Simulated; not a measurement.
# Sr_i (6-fold void) (0) in a 56-atom cell of SrAl2S4 (Cccm)

How does the lattice of SrAl2S4 (Cccm) respond to Sr_i (6-fold void) at charge 0, and which states lie at the filling edge? The model is a cell of 56 host atoms with 1 Sr put in.

Program: an electronic-structure code. Level of theory: plane-wave PAW DFT, PBEsol; relaxation and single points of a defect supercell. Results are calculated unless marked as measured.

## (1) The structure

The cell holds 57 atoms: 9 Sr, 16 Al and 32 S. Cell: a = 14.695 Å, b = 11.978 Å, c = 11.937 Å, α = 75.8°, β = 52.2°, γ = 52.0°. It derives from SrAl2S4 (space group Cccm). Nearest the centre at fractional (0.356, 0.370, 0.130): Sr57 at 0.00 Å, S49 at 2.93 Å, S33 at 2.94 Å, Sr5 at 2.97 Å, Sr8 at 2.97 Å, S37 at 3.02 Å, S54 at 3.07 Å, S51 at 3.18 Å.

The host's dielectric constants go in as inputs: (5.15, 4.65, 4.64) for the electrons alone, (9.32, 8.46, 7.92) with the ions, from a response run on this crystal (DFPT, PBEsol) at that run's own cell.

The cell's shortest repeat is 11.8 Å.

## (2) Relaxation, PBEsol

Each atom starts 0.05 Å or so off its site in a random direction. Forces are taken at one point at (¼, ¼, ¼).

q0.relax/input.yaml reads:

```yaml
crystal:
  lattice:
    - [0.0, 10.36681709, 10.41477452]
    - [5.91708563, 0.0, 10.41477452]
    - [5.91708563, 10.36681709, 0.0]
  atoms:
    - { symbol: Sr, position: [0.375, 0.875, 0.125] }
    - { symbol: Sr, position: [0.375, 0.875, 0.625] }
    - { symbol: Sr, position: [0.875, 0.375, 0.125] }
    - { symbol: Sr, position: [0.875, 0.375, 0.625] }
    - { symbol: Sr, position: [0.125, 0.625, 0.375] }
    - { symbol: Sr, position: [0.125, 0.625, 0.875] }
    - { symbol: Sr, position: [0.625, 0.125, 0.375] }
    - { symbol: Sr, position: [0.625, 0.125, 0.875] }
    - { symbol: Al, position: [0.11860939, 0.88139061, 0.11981368] }
    - { symbol: Al, position: [0.11860939, 0.88139061, 0.61981368] }
    - { symbol: Al, position: [0.61860939, 0.38139061, 0.11981368] }
    - { symbol: Al, position: [0.61860939, 0.38139061, 0.61981368] }
    - { symbol: Al, position: [0.38139061, 0.61860939, 0.38018632] }
    - { symbol: Al, position: [0.38139061, 0.61860939, 0.88018632] }
    - { symbol: Al, position: [0.88139061, 0.11860939, 0.38018632] }
    - { symbol: Al, position: [0.88139061, 0.11860939, 0.88018632] }
    - { symbol: Al, position: [0.36981368, 0.13018632, 0.36860939] }
    - { symbol: Al, position: [0.36981368, 0.13018632, 0.86860939] }
    - { symbol: Al, position: [0.86981368, 0.63018632, 0.36860939] }
    - { symbol: Al, position: [0.86981368, 0.63018632, 0.86860939] }
    - { symbol: Al, position: [0.13018632, 0.36981368, 0.13139061] }
    - { symbol: Al, position: [0.13018632, 0.36981368, 0.63139061] }
    - { symbol: Al, position: [0.63018632, 0.86981368, 0.13139061] }
    - { symbol: Al, position: [0.63018632, 0.86981368, 0.63139061] }
    - { symbol: S, position: [0.32363615, 0.67636385, 0.09106717] }
    - { symbol: S, position: [0.32363615, 0.67636385, 0.59106717] }
    - { symbol: S, position: [0.82363615, 0.17636385, 0.09106717] }
    - { symbol: S, position: [0.82363615, 0.17636385, 0.59106717] }
    - { symbol: S, position: [0.17636385, 0.82363615, 0.40893283] }
    - { symbol: S, position: [0.17636385, 0.82363615, 0.90893283] }
    - { symbol: S, position: [0.67636385, 0.32363615, 0.40893283] }
    - { symbol: S, position: [0.67636385, 0.32363615, 0.90893283] }
    - { symbol: S, position: [0.34106717, 0.15893283, 0.07363615] }
    - { symbol: S, position: [0.34106717, 0.15893283, 0.57363615] }
    - { symbol: S, position: [0.84106717, 0.65893283, 0.07363615] }
    - { symbol: S, position: [0.84106717, 0.65893283, 0.57363615] }
    - { symbol: S, position: [0.15893283, 0.34106717, 0.42636385] }
    - { symbol: S, position: [0.15893283, 0.34106717, 0.92636385] }
    - { symbol: S, position: [0.65893283, 0.84106717, 0.42636385] }
    - { symbol: S, position: [0.65893283, 0.84106717, 0.92636385] }
    - { symbol: S, position: [0.41743096, 0.91743096, 0.33256904] }
    - { symbol: S, position: [0.41743096, 0.91743096, 0.83256904] }
    - { symbol: S, position: [0.91743096, 0.41743096, 0.33256904] }
    - { symbol: S, position: [0.91743096, 0.41743096, 0.83256904] }
    - { symbol: S, position: [0.08256904, 0.08256904, 0.16743096] }
    - { symbol: S, position: [0.08256904, 0.08256904, 0.66743096] }
    - { symbol: S, position: [0.58256904, 0.58256904, 0.16743096] }
    - { symbol: S, position: [0.58256904, 0.58256904, 0.66743096] }
    - { symbol: S, position: [0.08256904, 0.58256904, 0.16743096] }
    - { symbol: S, position: [0.08256904, 0.58256904, 0.66743096] }
    - { symbol: S, position: [0.58256904, 0.08256904, 0.16743096] }
    - { symbol: S, position: [0.58256904, 0.08256904, 0.66743096] }
    - { symbol: S, position: [0.41743096, 0.41743096, 0.33256904] }
    - { symbol: S, position: [0.41743096, 0.41743096, 0.83256904] }
    - { symbol: S, position: [0.91743096, 0.91743096, 0.33256904] }
    - { symbol: S, position: [0.91743096, 0.91743096, 0.83256904] }
    - { symbol: Sr, position: [0.356364, 0.370336, 0.129664] }
  host:
    repeats: [1, 1, 1]
    atoms:
      - { symbol: Sr, position: [0.375, 0.875, 0.125] }
      - { symbol: Sr, position: [0.375, 0.875, 0.625] }
      # ... 54 more atoms of the perfect host
basis:
  ecutwfc: 420
  xc_grid: 2
hamiltonian:
  xc: pbesol
kpoints:
  mp_grid: { grid: [1, 1, 1], shift: [0.25, 0.25, 0.25] }
scf:
  occupations: { method: fixed }
  max_iter: 100
output:
  forces: true
  charged_corrections:
    epsilon: [5.15, 4.65, 4.64]
    static_epsilon: [9.32, 8.46, 7.92]
    defect_position: [0.356364, 0.370336, 0.129664]
relax:
  f_tol: 0.02
  max_steps: 80
  random_displacement: { amplitude: 0.05, seed: 2710 }
checkpoint:
  write: "../q0.relax.run"
  compress: false
  write_wavefunctions: true
  write_every: 100000
```

On the command line:

```sh
> dft run input.yaml --threads 4 --pin off --max-ram 7536MiB --backend cpu --events-out ev --progress --plain --runs-dir out
```

Numbers of over 12 decimals in the logs are rounded to 6 here.

Log:

```text
[... repeated set-up lines and file paths are left out, and long positions are rounded to six places ...]
Engine: dft, x86_64-unknown-linux-gnu
Pseudopotentials: kind: paw
Pseudopotential: Sr, paw, valence charge 10, recommended cutoff 420 eV (normal), Sr.paw
Pseudopotential: Al, paw, valence charge 3, recommended cutoff 420 eV (normal), Al.paw
Pseudopotential: S, paw, valence charge 6, recommended cutoff 420 eV (normal), S.paw
Functional definition: PBEsol
  exchange = pbesol_x
  correlation = pbesol_c
Crystal: 57 atoms, lattice volume = 1277.713 Å³
Basis set: ecut = 420 eV, 24919 PW (Γ), exchange–correlation on 200×162×160 points (8 copies of the dense FFT grid, shifted against one another)
Bands: 222, of which v1, the nominal top of the filled ones, is band 165 counted from 1 (164 counted from 0)
Symmetry: 1 space group operations
k-points: 1
Non-local potential: Sr, projectors of the file, l = 0: 3, l = 1: 2, l = 2: 2
Non-local potential: Al, projectors of the file, l = 0: 2, l = 1: 2, l = 2: 1
Non-local potential: S, projectors of the file, l = 0: 2, l = 1: 2, l = 2: 2
PAW form: soft (Blöchl's): semilocal exchange-correlation on the pseudo side does not see the compensation charge
PAW frozen core: Sr, regenerated for the run's functional, and the local potential with it (the file was generated under x = pbe(κ = 0.804, μ = 0.219515), c = pbe(β = 0.066725))
PAW frozen core: Al, regenerated for the run's functional, and the local potential with it (the file was generated under x = pbe(κ = 0.804, μ = 0.219515), c = pbe(β = 0.066725))
PAW frozen core: S, regenerated for the run's functional, and the local potential with it (the file was generated under x = pbe(κ = 0.804, μ = 0.219515), c = pbe(β = 0.066725))
PAW one-centre angular grid: Sr, 110 points (default); XC on 64 Gauss nodes
PAW one-centre angular grid: Al, 110 points (default); XC on 64 Gauss nodes
PAW one-centre angular grid: S, 110 points (default); XC on 64 Gauss nodes
Initial density: superposition of atomic densities (neutral atoms: chi_scale 0, normalization atom), corrected by the library's trained network
Initial wavefunctions: pseudopotential atomic-orbital guess
Functional: x = pbesol(κ = 0.804, μ = 0.123457), c = pbesol(β = 0.046)
SCF iter   1: F=—  HF=-68219.883748 eV  |F-HF|=—  |Δ(HF+E_count)|=         —  Δρ=1.02e-2  dr2=5.16e0  ethr=1.77e-3  ⟨swp⟩=8.0  Hψ=948  notcnv=0  defer=55
preconditioner: auto → Resta (q_TF=auto, 2.177 Å⁻¹)  ε∞=4.0  [insulator: Δε(μ)=0.689 eV  Ē_g=9.648 eV  n_scr=192 (ndim 8)  ℏωp=16.7 eV  f_vac=0.031  ε∞_Penn≈4.0]
SCF iter   2: F=—  HF=-68218.941239 eV  |F-HF|=—  |Δ(HF+E_count)|=   9.43e-1  Δρ=3.27e-3  dr2=2.57e-1  ethr=1.56e-3  ⟨swp⟩=5.0  Hψ=300  notcnv=0  defer=55
SCF iter   3: F=—  HF=-68218.877231 eV  |F-HF|=—  |Δ(HF+E_count)|=   6.40e-2  Δρ=1.43e-3  dr2=4.74e-2  ethr=7.80e-5  ⟨swp⟩=3.0  Hψ=391  notcnv=0  defer=55
SCF iter   4: F=—  HF=-68218.873259 eV  |F-HF|=—  |Δ(HF+E_count)|=   3.97e-3  Δρ=3.97e-4  dr2=3.79e-3  ethr=1.44e-5  ⟨swp⟩=4.0  Hψ=496  notcnv=0  defer=55
SCF iter   5: F=—  HF=-68218.875577 eV  |F-HF|=—  |Δ(HF+E_count)|=   2.32e-3  Δρ=1.51e-4  dr2=1.06e-3  ethr=1.15e-6  ⟨swp⟩=2.0  Hψ=380  notcnv=0  defer=55
SCF iter   6: F=—  HF=-68218.875841 eV  |F-HF|=—  |Δ(HF+E_count)|=   2.64e-4  Δρ=6.98e-5  dr2=1.65e-4  ethr=3.21e-7  ⟨swp⟩=3.0  Hψ=308  notcnv=0  defer=55
SCF iter   7: F=—  HF=-68218.875931 eV  |F-HF|=—  |Δ(HF+E_count)|=   8.98e-5  Δρ=3.03e-5  dr2=4.33e-5  ethr=5.00e-8  ⟨swp⟩=3.0  Hψ=331  notcnv=0  defer=55
SCF iter   8: F=-68218.875956 eV  HF=-68218.875954 eV  |F-HF|=1.36e-6  |Δ(HF+E_count)|=   2.33e-5  Δρ=8.55e-6  dr2=2.37e-6  ethr=3.03e-9  ⟨swp⟩=5.0  Hψ=859  notcnv=0
SCF 1 converged in 8 iterations: F = -68218.875956 eV  dr2 = 2.37e-6
  greatest PAW one-centre occupation: 0.986 electrons in one spin orbital (limit 2), on the Sr atom at site 7 (counted from 0), in its partial waves of l = 0
relax step   1: F+E_penalty+E_count = -68218.87595578 eV  Δ(F+E_penalty+E_count) = +0.000e0 eV  max|allowed force component| = 2.442e0 eV/Å  Δτ_max = 0.0000 Å  (8 SCF iters, dr2 threshold 1.00e-5 eV, accepted)
[... the SCF cycles and remarks between the steps are left out from here to the last step ...]
relax step   2: F+E_penalty+E_count = -68220.10921555 eV  Δ(F+E_penalty+E_count) = -1.233e0 eV  max|allowed force component| = 1.186e0 eV/Å  Δτ_max = 0.1976 Å  (5 SCF iters, dr2 threshold 1.00e-4 eV, accepted)
relax step   3: F+E_penalty+E_count = -68220.78293664 eV  Δ(F+E_penalty+E_count) = -6.737e-1 eV  max|allowed force component| = 7.480e-1 eV/Å  Δτ_max = 0.2000 Å  (6 SCF iters, dr2 threshold 8.79e-5 eV, accepted)
relax step   4: F+E_penalty+E_count = -68220.99269765 eV  Δ(F+E_penalty+E_count) = -2.098e-1 eV  max|allowed force component| = 1.510e-1 eV/Å  Δτ_max = 0.2000 Å  (5 SCF iters, dr2 threshold 1.00e-4 eV, accepted)
relax step   5: F+E_penalty+E_count = -68220.99148467 eV  Δ(F+E_penalty+E_count) = +1.213e-3 eV  max|allowed force component| = 1.280e-1 eV/Å  Δτ_max = 0.0691 Å  (7 SCF iters, dr2 threshold 1.42e-6 eV, rejected (line search))
relax step   6: F+E_penalty+E_count = -68221.00634730 eV  Δ(F+E_penalty+E_count) = -1.365e-2 eV  max|allowed force component| = 6.599e-2 eV/Å  Δτ_max = 0.0337 Å  (8 SCF iters, accepted)
relax step   7: F+E_penalty+E_count = -68221.00067594 eV  Δ(F+E_penalty+E_count) = +5.671e-3 eV  max|allowed force component| = 7.594e-2 eV/Å  Δτ_max = 0.1000 Å  (8 SCF iters, rejected (line search))
relax step   8: F+E_penalty+E_count = -68221.00909586 eV  Δ(F+E_penalty+E_count) = -2.749e-3 eV  max|allowed force component| = 2.687e-2 eV/Å  Δτ_max = 0.0392 Å  (7 SCF iters, accepted)
SCF iter   1: F=—  HF=-68221.010840 eV  |F-HF|=—  |Δ(HF+E_count)|=         —  Δρ=6.09e-4  dr2=5.10e-3  ethr=2.90e-5  ⟨swp⟩=6.0  Hψ=416  notcnv=0  defer=55
SCF iter   2: F=—  HF=-68221.010187 eV  |F-HF|=—  |Δ(HF+E_count)|=   6.53e-4  Δρ=3.28e-4  dr2=1.23e-3  ethr=1.54e-6  ⟨swp⟩=3.0  Hψ=378  notcnv=0  defer=55
SCF iter   3: F=—  HF=-68221.009977 eV  |F-HF|=—  |Δ(HF+E_count)|=   2.10e-4  Δρ=6.59e-5  dr2=1.04e-4  ethr=3.73e-7  ⟨swp⟩=2.0  Hψ=324  notcnv=0  defer=55
SCF iter   4: F=—  HF=-68221.009976 eV  |F-HF|=—  |Δ(HF+E_count)|=   1.30e-6  Δρ=2.05e-5  dr2=9.90e-6  ethr=3.15e-8  ⟨swp⟩=3.0  Hψ=304  notcnv=0  defer=51
SCF iter   5: F=—  HF=-68221.011095 eV  |F-HF|=—  |Δ(HF+E_count)|=   1.12e-3  Δρ=6.08e-6  dr2=1.25e-6  ethr=3.00e-9  ⟨swp⟩=3.0  Hψ=320  notcnv=0  defer=50
SCF iter   6: F=—  HF=-68221.011096 eV  |F-HF|=—  |Δ(HF+E_count)|=   7.15e-7  Δρ=2.29e-6  dr2=1.84e-7  ethr=3.78e-10  ⟨swp⟩=2.0  Hψ=269  notcnv=0  defer=50
SCF iter   7: F=-68221.011096 eV  HF=-68221.011096 eV  |F-HF|=2.06e-8  |Δ(HF+E_count)|=   2.73e-7  Δρ=9.93e-7  dr2=5.00e-8  ethr=3.03e-11  ⟨swp⟩=5.0  Hψ=710  notcnv=0
SCF 9 converged in 7 iterations: F = -68221.011096 eV  dr2 = 5.00e-8
relax step   9: F+E_penalty+E_count = -68221.01109595 eV  Δ(F+E_penalty+E_count) = -2.000e-3 eV  max|allowed force component| = 1.348e-2 eV/Å  Δτ_max = 0.0182 Å  (7 SCF iters, accepted)
NSCF: frozen V_eff on 1 k-points
the band table was solved once a step of the walk had ended and its energy, with any forces and stress, was formed, with the checks that follow a solve (1220 applications of the Hamiltonian). They found nothing against the state; [...]
SCF converged after 7 iterations
Free energy (F): -68221.011096 eV
Harris-Foulkes:  -68221.011096 eV  (|F-HF|=2.06e-8)
Internal energy: -68221.011096 eV  (E = F + TS)
E sigma→0 (E₀):  -68221.011096 eV
Fermi energy:    8.352615 eV
--- Per-component energies (eV) ---
  E_band       = -990.379056
  E_kinetic    = 6036.301493
  E_local      = -10707.546095  (includes V_loc(G=0)·N_el)
  E_nonlocal   = 2905.632270
  E_hartree    = 3058.902378
  E_xc         = -5276.257412
  E_vxc        = -4748.944667  (∫ρ·V_xc dr)
  E_paw        = -49772.003916  (= ΣΔE_a)
  E_vpaw       = -593.627580  (= ΣTr[D̂ρ^β])
  E_aug_tail   = -0.000000  (compensation charges beyond the density's cutoff)
  E_ewald      = -14469.537543
  E_core_change = 3.497729  (= ΣΔE_core)
  E_smearing   = -0.000000  (= −TS)
  E_closure    = 0.000000  (closes the sum)
  Σ components = -68221.011096   (vs F -68221.011096, Δ=0.00e0)
--- Forces (eV/Å), atoms counted from 1 ---
  atom   1  Sr    -0.00137666     0.00650593     0.00126053
  atom   2  Sr    -0.00233037     0.00110022    -0.00105065
  [... 2 atoms left out ...]
  atom   5  Sr     0.00090825     0.00088456    -0.00322551
  [... 2 atoms left out ...]
  atom   8  Sr    -0.00001614     0.00218309     0.00536955
  [... 12 atoms left out ...]
  atom  21  Al    -0.00009657     0.00651706     0.00347930
  [... 11 atoms left out ...]
  atom  33  S     -0.00282666    -0.00427972    -0.00015781
  [... 3 atoms left out ...]
  atom  37  S      0.00729399     0.00529647     0.00048235
  [... 11 atoms left out ...]
  atom  49  S     -0.00120225    -0.00057485     0.00302260
  [... 1 atom left out ...]
  atom  51  S      0.00137974    -0.00210606     0.00053900
  [... 1 atom left out ...]
  atom  53  S     -0.00975496    -0.00133054     0.00102422
  atom  54  S     -0.00902348     0.00363817    -0.00392412
  [... 2 atoms left out ...]
  atom  57  Sr     0.00136923    -0.00872904     0.00083903
  max |Σ_I F_I| component: 1.34e-5 eV/Å
--- Band table (eV) ---
  k-point 0: bands = ["-28.8148", "-28.7674", "-28.7217", "-28.7066", [... 214 left out ...] "10.9524", "11.0003", "11.0541", "11.0749"]
--- Relaxed structure (9 steps of the walk, 7 accepted, 0 SCFs on fresh bases) ---
  F+E_penalty+E_count = -68221.01109595 eV   max|allowed force component| = 1.348e-2 eV/Å
  atoms:
    - { symbol: Sr, position: [0.370463, 0.878745, 0.123446] }
    - { symbol: Sr, position: [0.376056, 0.873069, 0.624328] }
    [... 2 atoms left out ...]
    - { symbol: Sr, position: [0.072627, 0.675218, 0.426894] }
    [... 2 atoms left out ...]
    - { symbol: Sr, position: [0.677294, 0.073386, 0.825052] }
    [... 12 atoms left out ...]
    - { symbol: Al, position: [0.125016, 0.368033, 0.132742] }
    [... 11 atoms left out ...]
    - { symbol: S, position: [0.344269, 0.164375, 0.068043] }
    [... 3 atoms left out ...]
    - { symbol: S, position: [0.162073, 0.347092, 0.426173] }
    [... 11 atoms left out ...]
    - { symbol: S, position: [0.081535, 0.577880, 0.175355] }
    [... 1 atom left out ...]
    - { symbol: S, position: [0.578970, 0.082648, 0.165097] }
    [... 1 atom left out ...]
    - { symbol: S, position: [0.416099, 0.422203, 0.327901] }
    - { symbol: S, position: [0.423139, 0.417274, 0.834158] }
    [... 2 atoms left out ...]
    - { symbol: Sr, position: [0.374827, 0.375869, 0.124376] }
```

Wall time 62 s (4 threads of Intel Xeon 6975P-C (Granite Rapids), shared host); peak memory 2 GiB; 3.7 min of CPU time.

Step by step:

```csv
step,energy less that of the first step (eV),largest force component (eV/Å)
1,0.0000,2.4416
2,-1.2333,1.1862
3,-1.9070,0.7480
4,-2.1167,0.1510
5,-2.1155,0.1280
6,-2.1304,0.0660
7,-2.1247,0.0759
8,-2.1331,0.0269
9,-2.1351,0.0135
```

Relaxation steps 5, 7 were tried and not accepted.

The atoms that moved most (Å, from the sites as typed, ahead of the random displacement, the mean shift of all atoms taken out):

```csv
atom,dx,dy,dz,length
Sr8,-0.605,0.019,0.006,0.606
Sr5,0.600,-0.010,-0.024,0.600
Sr57,-0.003,0.131,0.249,0.281
S36,0.065,-0.013,-0.111,0.130
S28,-0.073,-0.005,0.093,0.118
S25,0.016,-0.050,-0.105,0.117
S40,-0.055,0.006,-0.101,0.115
S56,-0.057,0.097,-0.005,0.112
```

The largest force component ends at 0.0135 eV/Å, within the tolerance of 0.02 eV/Å. The energy fell by 2.14 eV, counted from the randomly displaced start.

Neighbours of Sr57 at the end:

```csv
atom,distance (Å)
S54,3.054
S49,3.075
S53,3.075
S51,3.088
S25,3.103
S33,3.111
S32,3.126
S37,3.129
```

[end of part 1 of 2]

[Logs are printed without paths, hosts, clocks, repeated set-up lines and the standing remarks that a program may print on its own settings, such as how far it seeks lower states.]

[Hosts, paths, dates, database ids (printed as entryN), source tags and the programs' standing remarks are cut or masked in the printed files.]

[A defect's name tells the site on which it was built; relaxed atoms can leave that site.]

[For some hosts the program warned that the k-mesh of the response run may be too coarse for force constants and the static dielectric constant; such warnings are not shown here.]
